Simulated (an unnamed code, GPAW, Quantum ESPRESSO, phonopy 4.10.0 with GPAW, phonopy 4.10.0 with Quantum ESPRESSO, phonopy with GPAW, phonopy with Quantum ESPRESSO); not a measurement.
# Li2O (Fm-3m): phonons from several programs, part 2 of 3

Aim: the phonons of Li2O (Fm-3m) from the forces of several programs and bases.

unnamed code; DFT PBE, scalar-relativistic, plane waves, PAW (first level; the others are named where they enter).

So far, highest frequency (cm⁻¹): step 5 (linear response in the unnamed code) 714.

## Step 7: Forces on displaced supercells, Quantum ESPRESSO PBE (own cell)

Level of this step: DFT PBE, plane waves, GBRV ultrasoft pseudopotentials (Quantum ESPRESSO).

Moving one atom of a 2×2×2 supercell by 0.01 Å and reading all forces gives a row of force constants; symmetry keeps the number of cells small.

Contents of forces.py:

```python
import os
import numpy as np
from ase.io import read, write
from ase.calculators.espresso import Espresso, EspressoProfile
from glob import glob

def calculator(label):
    return Espresso(profile=EspressoProfile(command='mpirun -n 4 pw.x -nk 4', pseudo_dir=os.path.abspath('pseudo')), directory=label,
                    pseudopotentials={'Li': 'Li.upf', 'O': 'O.upf'}, kpts=(4, 4, 4),
                    input_data=dict(ecutwfc=45.0, ecutrho=270.0, occupations='smearing', smearing='gaussian', degauss=0.002, conv_thr=1e-10,
                                    mixing_beta=0.7, electron_maxstep=200, tprnfor=True, tstress=False))

forces = []
for name in sorted(glob('POSCAR-*')):
    atoms = read(name, format='vasp')
    atoms.calc = calculator(name.replace('POSCAR', 'disp'))
    forces.append(atoms.get_forces())
    print(name, 'energy', round(atoms.get_potential_energy(), 6), 'eV  largest force', round(float(abs(forces[-1]).max()), 5), 'eV/A', flush=True)
np.save('forces.npy', np.array(forces))
```

Contents of POSCAR:

```
Li O 
 1.0000000000000000
    -2.3130253999999995    0.0000000000000000    2.3130253999999995
     0.0000000000000000    2.3130253999999995    2.3130253999999995
    -2.3130253999999995    2.3130253999999995    0.0000000000000000
 Li  O  
   2   1
Direct
  0.7500000000000000  0.7500000000000000  0.7500000000000000
  0.2500000000000000  0.2500000000000000  0.2500000000000000
 -0.0000000000000000  0.0000000000000000 -0.0000000000000000
```

Contents of displace.py:

```python
import phonopy
from phonopy.interface.calculator import read_crystal_structure, write_supercells_with_displacements

cell, info = read_crystal_structure('POSCAR', interface_mode='vasp')
ph = phonopy.Phonopy(cell, supercell_matrix=[2, 2, 2], primitive_matrix='P')
ph.generate_displacements(distance=0.01)
write_supercells_with_displacements('vasp', ph.supercell, ph.supercells_with_displacements)
ph.save('phonopy_disp.yaml')
print(len(ph.supercells_with_displacements), 'displaced supercells of', len(ph.supercell), 'atoms')
```

Command:

```
$ python displace.py
$ python forces.py
```

The program printed:

```text
POSCAR-001 energy -6694.602249 eV  largest force 0.03917 eV/A
POSCAR-002 energy -6694.602118 eV  largest force 0.05773 eV/A
```

The largest force components lie between 0.039 and 0.058 eV/Å. The forces are taken at 45 Ry, well under the cutoff of the relaxation, so they carry a larger basis error.

## Step 8: From forces to phonons, Quantum ESPRESSO PBE (own cell)

Forces over shifts give the constants, symmetry fills in the rest, and the drift of the forces is removed so that the acoustic modes vanish at Γ. Only wavevectors that fit the supercell are exact.

Contents of phonons.py:

```python
import numpy as np
import phonopy

ph = phonopy.load('phonopy_disp.yaml', produce_fc=False, is_nac=False)
f = np.load('forces.npy')
ph.forces = f - f.mean(axis=1, keepdims=True)
ph.produce_force_constants()
ph.symmetrize_force_constants()
ph.run_mesh([2, 2, 2], is_gamma_center=True)
for q, w, x in zip(ph.mesh.qpoints, ph.mesh.weights, ph.mesh.frequencies):
    print('q', np.round(q, 4), 'weight', w, 'THz', np.round(x, 3))
ph.run_mesh([15, 15, 15], is_gamma_center=True)
ph.run_thermal_properties(temperatures=[100, 300], cutoff_frequency=0.05)
for t, F, S, C in zip(*ph.thermal_properties.thermal_properties):
    print(f'T {t:.0f} K  F {F:.3f} kJ/mol  S {S:.3f} J/K/mol  Cv {C:.3f} J/K/mol')
```

Command:

```
$ python phonons.py
```

The program printed:

```text
q [0. 0. 0.] weight 1 THz [-0.    -0.     0.    12.725 12.725 12.725 15.6   15.6   15.6  ]
q [-0.5  0.   0. ] weight 4 THz [ 8.257  8.257 11.855 13.224 13.224 13.628 13.628 16.649 16.737]
q [-0.5 -0.5  0. ] weight 3 THz [ 6.502  7.853  7.853 10.714 10.714 13.821 17.22  17.22  21.441]
T 100 K  F 22.323 kJ/mol  S 4.105 J/K/mol  Cv 11.632 J/K/mol
T 300 K  F 18.119 kJ/mol  S 39.507 J/K/mol  Cv 53.723 J/K/mol
```

Worked out from the results:

```
mean frequency                                                     : 416.5 cm⁻¹
Debye temperature (second moment)                                  : 812 K
logarithmic mean frequency                                         : 392.3 cm⁻¹
highest optical zone-centre mode (no LO-TO term)                   : 520.4 cm⁻¹
lowest optical zone-centre mode                                    : 424.4 cm⁻¹
lowest mode on the q mesh (acoustic ones at the zone centre apart) : 216.9 cm⁻¹
zero-point energy per atom                                         : 77.47 meV
heat capacity at 300 K                                             : 17.91 J/(mol atoms K)
vibrational entropy at 300 K                                       : 13.18 J/(mol atoms K)
```

No LO-TO term; unit eigenvectors of the mass-weighted matrix. Modes at Γ, with each element's share of the kinetic energy:

```csv
mode,frequency (cm⁻¹),symmetry,Li %,O %
1,0.0,T1u,46,54
2,0.0,T1u,46,54
3,0.0,T1u,46,54
4,424.5,T1u,54,46
5,424.5,T1u,54,46
6,424.5,T1u,54,46
7,520.4,T2g,100,0
8,520.4,T2g,100,0
9,520.4,T2g,100,0
```

Frequencies (cm⁻¹) at each irreducible wavevector; negative means imaginary. Frequencies by wavevector:

```csv
q (fractions),star,mode 1,mode 2,mode 3,mode 4,mode 5,mode 6,mode 7,mode 8,mode 9
0 0 0,1,0,0,0,424.4,424.4,424.4,520.4,520.4,520.4
-0.5 0 0,4,275.4,275.4,395.4,441.1,441.1,454.6,454.6,555.3,558.3
-0.5 -0.5 0,3,216.9,262,262,357.4,357.4,461,574.4,574.4,715.2
```

Phonopy, no LO-TO term. Phonon branches along the path, in cm⁻¹:

```csv
point,branch 1,branch 2,branch 3,branch 4,branch 5,branch 6,branch 7,branch 8,branch 9
Γ,0,0,0,424,424,424,520,520,520
halfway,156,156,350,400,406,406,550,550,576
X,217,262,262,357,357,461,574,574,715
halfway,219,272,288,353,370,454,568,576,706
U,225,300,340,346,396,438,550,576,680
jump to K,225,300,340,346,396,438,550,576,680
halfway,163,237,336,412,441,460,494,524,568
Γ,0,0,0,424,424,424,520,520,520
halfway,185,185,278,431,431,494,494,497,538
L,275,275,395,441,441,455,455,555,558
halfway,272,299,326,382,425,466,482,598,615
W,219,264,358,412,412,449,449,641,658
halfway,218,263,327,358,375,448,541,597,697
X,217,262,262,357,357,461,574,574,715
```

The phonon branches as a text plot (rows in cm⁻¹):

```
    700 |          *******                                   ****
    670 |         *       **                              ***
    641 |        *          *                          *****
    611 |       *            **                      ***    **
    581 |      *  ***********  **                  ***        ***
    551 |     ****      **** *** **         *********         **
    522 |*****              **  * ********** **              *
    492 |  ***                ******       ****     ***     *
    462 |   **     ******     **** *     **    *************  ***
    432 |**** *   *      *****  * ***********************  ***
    402 |    *****       *********               ** *  ******
    373 |       * *** *** ** * *               **  ****   *******
    343 |      *     ********   *             *      * ***   ****
    313 |     *  *      * ****               *       **       *
    283 |         *   ****    *  *          *    *********     *
    253 |    *     ****        *  *        *   **      *  *******
    224 |         * **********  *            **         *********
    194 |   *   **            ** * *      * *
    164 |      *                * *      * *
    134 |  *  *                  * **     *
    104 |    *                    * *   **
     75 | * *                      * ** *
     45 |  *                        ***
     15 |**                          ***
         Γ           X  U|K            Γ         L        W     X
```

The phonon density of states has structure finer than the step of the table below, so its rows give means over 20 cm⁻¹, whole bins alone (the curve runs from -10 to 745 cm⁻¹). Peaks (cm⁻¹: height): Li 227.5: 0.0167, 265.5: 0.0131, 417.5: 0.0190, 569.5: 0.0233; O 279.7: 0.00899, 389.0: 0.0211, 441.2: 0.0170.

Phonopy on the run's constants, 21x21x21 mesh, Gaussian sigma 5.4 cm-1. The phonon density of states by wavenumber; means over each step; values in 1/cm⁻¹/cell:

```csv
wavenumber (cm⁻¹),Li,O
0,7.1e-6,7.1e-6
20,1.8e-5,2.2e-5
40,9.0e-5,1.0e-4
60,2.4e-4,2.8e-4
80,3.6e-4,4.0e-4
100,6.3e-4,6.8e-4
120,9.7e-4,0.00101
140,0.00137,0.00136
160,0.00194,0.00187
180,0.00261,0.00229
200,0.00417,0.00319
220,0.0121,0.00406
240,0.0124,0.00491
260,0.0111,0.00610
280,0.0113,0.00826
300,0.00844,0.00705
320,0.00600,0.00564
340,0.00695,0.00866
360,0.00727,0.0105
380,0.00988,0.0162
400,0.0136,0.0190
420,0.0169,0.0171
440,0.0124,0.0152
460,0.0143,0.00717
480,0.0138,0.00215
500,0.0144,0.00121
520,0.0154,9.2e-4
540,0.0167,0.00123
560,0.0215,0.00175
580,0.0201,8.5e-4
600,0.0130,3.8e-4
620,0.00959,2.1e-4
640,0.00726,1.2e-4
660,0.00605,6.2e-5
680,0.00427,2.8e-5
700,0.00246,8.2e-6
720,3.9e-4,0
```

Harmonic thermodynamic functions per atom, summed by phonopy over a mesh off the zone centre; melting is ignored. Thermodynamic functions:

```csv
T (K),F_vib (meV/atom),S (J/mol-atom/K),C_V (J/mol-atom/K)
0,77.47,0,0
50,77.45,0.151,0.512
100,77.12,1.374,3.88
200,73.03,6.916,12.74
300,62.58,13.18,17.91
400,45.97,18.73,20.54
500,24.03,23.48,21.97
600,-2.48,27.57,22.82
700,-32.94,31.13,23.35
800,-66.86,34.27,23.71
900,-103.9,37.08,23.96
1000,-143.6,39.62,24.14
```

The highest mode goes from 714.4 cm⁻¹ in the first level to 715.2 cm⁻¹ in its own cell, of the same volume.

## Step 9: Side by side: unnamed-code PBE and Quantum ESPRESSO PBE GBRV ultrasoft 45 (own cell)

Modes are matched by rank at each shared wavevector, so modes of unlike symmetry can be paired where their order differs.

Numbers from this step:

```yaml
root_mean_square_difference: 1.3 cm⁻¹
largest_difference: 2.25 cm⁻¹
root_mean_square_difference_on_the_path: 1.2 cm⁻¹
largest_difference_on_the_path: 2.3 cm⁻¹
```

The 12 of 24 modes that differ most. Frequencies side by side:

```csv
q (reciprocal lattice),mode,unnamed-code PBE (cm⁻¹),Quantum ESPRESSO PBE GBRV ultrasoft 45 (own cell) (cm⁻¹)
0 0 0,4,422.2,424.4
0 0 0,5,422.2,424.4
0 0 0,6,422.2,424.4
0 0 -0.5,3,394.2,395.4
0 0 -0.5,4,440.1,441.1
0 0 -0.5,5,440.1,441.1
0 0 -0.5,6,452.9,454.6
0 0 -0.5,7,452.9,454.6
0 0 -0.5,9,557.3,558.3
0 -0.5 -0.5,1,215.1,216.9
0 -0.5 -0.5,2,260.5,262
0 -0.5 -0.5,3,260.5,262
```

Lines: unnamed-code PBE. Phonon branches along the path, in cm⁻¹:

```csv
point,branch 1,branch 2,branch 3,branch 4,branch 5,branch 6,branch 7,branch 8,branch 9
Γ,0,0,0,422,422,422,519,519,519
halfway,156,156,349,399,404,404,549,549,574
X,215,260,260,356,356,460,574,574,714
halfway,217,270,287,352,369,454,567,575,705
U,223,299,339,345,395,437,549,576,680
K,223,299,339,345,395,437,549,576,680
halfway,162,236,335,410,440,458,493,523,567
Γ,0,0,0,422,422,422,519,519,519
halfway,185,185,278,429,429,493,493,495,537
L,275,275,394,440,440,453,453,555,557
halfway,270,298,325,381,423,465,481,597,614
W,218,263,357,411,411,448,448,640,657
halfway,216,262,326,357,374,447,540,596,696
X,215,260,260,356,356,460,574,574,714
```

The same for Quantum ESPRESSO PBE GBRV ultrasoft 45 (own cell):

```csv
point,branch 1,branch 2,branch 3,branch 4,branch 5,branch 6,branch 7,branch 8,branch 9
Γ,0,0,0,424,424,424,520,520,520
X,217,262,262,357,357,461,574,574,715
U,225,300,340,346,396,438,550,576,680
K,225,300,340,346,396,438,550,576,680
Γ,0,0,0,424,424,424,520,520,520
L,275,275,395,441,441,455,455,555,558
W,219,264,358,412,412,449,449,641,658
X,217,262,262,357,357,461,574,574,715
```

The first set of phonon branches as a text plot (rows in cm⁻¹):

```
    700 |          ******                                    ****
    670 |         *      ***                              ***
    641 |        *          *                          *****
    611 |       *            **                      ***    **
    581 |      *  ***********  **                   **        ***
    551 |     ****      **   *** **         *********         **
    522 |******           ***   * ********** **              *
    492 |  ***               *******       ***      ***     *
    462 |   **     ******     **** *      *   **************  ***
    432 |**** *   *      *****  *************************  ***
    402 |    *****       **********              ****  ******
    373 |       * *** *** ** * *               **  ****     ****
    343 |      *     ********   *             *      * **********
    313 |     *  *      * ****               *       **       *
    283 |         *    ***    *  *          *    *********     *
    253 |    *     ****        *  *        *   **      *  *******
    224 |         * **********  *            **         *********
    194 |   *   **            ** * *      * *
    164 |      *                * *      * *
    134 |  *  *                  * **     *
    104 |    *                    * *   **
     75 | * *                      * ** *
     45 |  *                        ***
     15 |**                          ***
         Γ           X   K             Γ         L        W     X
```

Differences on the mesh leave out the acoustic modes at Γ and count each listed wavevector once.

The largest difference on the solved modes is 2.2 cm⁻¹, 0.31 % of the first level's highest frequency.

## Step 10: Forces on displaced supercells, GPAW PBE sz(dzp)

Atomic orbitals (sz(dzp)) on a grid make a smaller and less complete basis than plane waves.

This step: DFT PBE, scalar-relativistic, numerical atomic orbitals (sz(dzp)), GPAW PAW setups (GPAW 26.7.0).

Contents of forces.py:

```python
import os
import numpy as np
from ase.io import read, write
from gpaw import GPAW, FermiDirac
from glob import glob
from ase.parallel import parprint, world

def calculator(label):
    return GPAW(mode='lcao', basis='sz(dzp)', h=0.14, xc='PBE', kpts={'size': (4, 4, 4), 'gamma': True},
                occupations=FermiDirac(0.01), convergence={'density': 1e-7}, maxiter=200, txt=label + '.txt')

forces = []
for name in sorted(glob('POSCAR-*')):
    atoms = read(name, format='vasp')
    atoms.calc = calculator(name.replace('POSCAR', 'disp'))
    forces.append(atoms.get_forces())
    parprint(name, 'energy', round(atoms.get_potential_energy(), 6), 'eV  largest force', round(float(abs(forces[-1]).max()), 5), 'eV/A', flush=True)
if world.rank == 0:
    np.save('forces.npy', np.array(forces))
```

Contents of POSCAR:

```
Li O 
 1.0000000000000000
    -2.3130253922000001    0.0000000000000000    2.3130253922000001
     0.0000000000000000    2.3130253922000001    2.3130253922000001
    -2.3130253922000001    2.3130253922000001    0.0000000000000000
 Li  O  
   2   1
Direct
  0.7500000000000000  0.7500000000000000  0.7500000000000000
  0.2500000000000000  0.2500000000000000  0.2500000000000000
 -0.0000000000000000  0.0000000000000000 -0.0000000000000000
```

displace.py is that of step 7.

Command:

```
$ python displace.py
$ mpirun -n 4 gpaw python forces.py
```

The program printed:

```text
POSCAR-001 energy -78.456604 eV  largest force 0.05724 eV/A
POSCAR-002 energy -78.457053 eV  largest force 0.05105 eV/A
```

Numbers from this step:

```
net force left over, by displaced cell : 1.10e-4, 0.01791 eV/Å
```

The largest force components lie between 0.051 and 0.057 eV/Å. The forces don't sum to zero: up to 0.018 eV/Å is left over, a ripple of the grid that the frequencies inherit.

## Step 11: From forces to phonons, GPAW PBE sz(dzp)

phonons.py is that of step 8.

Command:

```
$ python phonons.py
```

The program printed:

```text
q [0. 0. 0.] weight 1 THz [-0.    -0.     0.    12.522 12.522 12.522 20.901 20.901 20.901]
q [-0.5  0.   0. ] weight 4 THz [ 7.3    7.3   12.509 15.912 15.912 16.56  16.56  18.087 20.726]
q [-0.5 -0.5  0. ] weight 3 THz [ 3.745  7.259  7.259 10.2   10.2   13.025 21.835 21.835 25.176]
T 100 K  F 24.779 kJ/mol  S 5.486 J/K/mol  Cv 12.198 J/K/mol
T 300 K  F 20.515 kJ/mol  S 38.322 J/K/mol  Cv 49.920 J/K/mol
```

Numbers from this step:

| Item | Value |
| --- | --- |
| mean frequency | 463.3 cm⁻¹ |
| Debye temperature (second moment) | 933 K |
| logarithmic mean frequency | 414.6 cm⁻¹ |
| highest optical zone-centre mode (no LO-TO term) | 697.2 cm⁻¹ |
| lowest optical zone-centre mode | 417.7 cm⁻¹ |
| lowest mode on the q mesh (acoustic ones at the zone centre apart) | 124.9 cm⁻¹ |
| zero-point energy per atom | 86.17 meV |
| heat capacity at 300 K | 16.64 J/(mol atoms K) |
| vibrational entropy at 300 K | 12.78 J/(mol atoms K) |

No LO-TO term; unit eigenvectors of the mass-weighted matrix. The modes at Γ (shares of kinetic energy by element, %):

```csv
mode,frequency (cm⁻¹),symmetry,Li %,O %
1,0.0,T1u,46,54
2,0.0,T1u,46,54
3,0.0,T1u,46,54
4,417.7,T1u,54,46
5,417.7,T1u,54,46
6,417.7,T1u,54,46
7,697.2,T2g,100,0
8,697.2,T2g,100,0
9,697.2,T2g,100,0
```

Displacements in mode 5 (417.7 cm⁻¹), the largest set to 1:
```
Li1 -0.25 -1.00 -0.59
Li2 -0.25 -1.00 -0.59
O3   0.22  0.87  0.51
```

Displacements in mode 8 (697.2 cm⁻¹), the largest set to 1:
```
Li1  0.00 -0.04  1.00
Li2  0.00  0.04 -1.00
O3   0.00  0.00  0.00
```

Frequencies (cm⁻¹) at each irreducible wavevector; negative means imaginary. Frequencies by wavevector:

```csv
q (fractions),star,mode 1,mode 2,mode 3,mode 4,mode 5,mode 6,mode 7,mode 8,mode 9
0 0 0,1,0,0,0,417.7,417.7,417.7,697.2,697.2,697.2
-0.5 0 0,4,243.5,243.5,417.3,530.8,530.8,552.4,552.4,603.3,691.3
-0.5 -0.5 0,3,124.9,242.1,242.1,340.2,340.2,434.4,728.3,728.3,839.8
```

Phonopy, no LO-TO term. Phonon branches along the path, in cm⁻¹:

```csv
point,branch 1,branch 2,branch 3,branch 4,branch 5,branch 6,branch 7,branch 8,branch 9
Γ,0,0,0,418,418,418,697,697,697
halfway,97,97,336,412,412,505,652,716,716
X,125,242,242,340,340,434,728,728,840
halfway,138,265,288,334,354,428,718,724,833
U,162,316,324,382,383,416,686,712,814
jump to K,162,316,324,382,383,416,686,712,814
halfway,96,215,334,418,513,571,581,630,731
Γ,0,0,0,418,418,418,697,697,697
halfway,166,166,284,455,455,524,647,647,695
L,244,244,417,531,531,552,552,603,691
halfway,265,270,349,384,440,552,576,724,748
W,167,234,342,390,390,546,546,780,797
halfway,146,239,341,356,360,422,681,746,826
X,125,242,242,340,340,434,728,728,840
```

The phonon branches as a text plot (rows in cm⁻¹):

```
    822 |          *******                                  *****
    787 |         *       ****                         *****
    752 |        *            **                      ***   ***
    717 |  *****************    *****               ***        **
    682 |***             *  **    ******************          *
    647 |   *  *          *** * ****       ***     **        *
    612 |    **              * * *            *****         *
    577 |     *               * *             *** ******   *
    542 |    *               * * *           *   **********
    507 |      *                * *        **  ** **       *
    472 |   *               * *  ***      * ***    **       *
    437 | **    *  ****** ** *     **** ****         ***      ***
    402 |**********      ***************        ******  ******
    367 |       ****   *****  **              **     ****  ****
    332 |      *    ******      *            *        ***********
    297 |     *   *     *****    *          *
    262 |    *        **     **   *               ********     **
    227 |          ***         **          *   ****    ** *******
    192 |   *     *              * *      *  **          *
    157 |  *     *  *   *******   *      * **             *****
    122 |       *    ***       *   **     *                    **
     87 | *   **                **  *   **
     52 |    *                    *  ** *
     17 |****                      *****
         Γ           X  U|K            Γ         L        W     X
```

The phonon density of states has structure finer than the step of the table below, so its rows give means over 20 cm⁻¹, whole bins alone (the curve runs from -10 to 874 cm⁻¹). Peaks (cm⁻¹: height): Li 179.0: 0.00839, 240.2: 0.008, 423.6: 0.0129, 712.7: 0.0234; O 251.3: 0.0100, 379.1: 0.0205, 418.1: 0.0228.

Phonopy on the run's constants, 21x21x21 mesh, Gaussian sigma 6.3 cm-1. Table of phonon density of states by wavenumber; means over each step; values in 1/cm⁻¹/cell:

```csv
wavenumber (cm⁻¹),Li,O
0,3.2e-5,3.5e-5
20,1.4e-4,1.5e-4
40,4.3e-4,4.7e-4
60,7.2e-4,7.4e-4
80,0.00104,0.00105
100,0.00142,0.00139
120,0.00208,0.00187
140,0.00328,0.00223
160,0.00549,0.00288
180,0.00770,0.00367
200,0.00688,0.00439
220,0.00555,0.00550
240,0.00757,0.00846
260,0.00662,0.00942
280,0.00474,0.00772
300,0.00261,0.00403
320,0.00290,0.00619
340,0.00366,0.00712
360,0.00468,0.0104
380,0.00717,0.0184
400,0.00719,0.0150
420,0.0118,0.0199
440,0.00951,0.00801
460,0.00881,0.00319
480,0.00771,0.00193
500,0.00850,0.00129
520,0.00813,9.1e-4
540,0.00856,6.6e-4
560,0.00807,4.5e-4
580,0.00805,4.5e-4
600,0.00951,4.2e-4
620,0.00934,3.0e-4
640,0.0105,3.0e-4
660,0.0113,2.4e-4
680,0.0126,2.0e-4
700,0.0199,2.8e-4
720,0.0225,2.0e-4
740,0.0156,1.2e-4
760,0.0102,6.5e-5
780,0.00733,3.7e-5
800,0.00575,1.9e-5
820,0.00350,5.5e-6
840,9.1e-4,0
860,1.3e-5,0
```

(Continued in part 3 of 3.)

[Host names and launcher messages were left out of these logs when they were recorded.]

[Logs are printed without paths, hosts, clocks, repeated set-up lines and the standing remarks that a program may print on its own settings, such as how far it seeks lower states.]

[Hosts, paths, dates, database ids (printed as entryN), source tags and the programs' standing remarks are cut or masked in the printed files.]

[This study's Quantum ESPRESSO runs used version 7.5.]
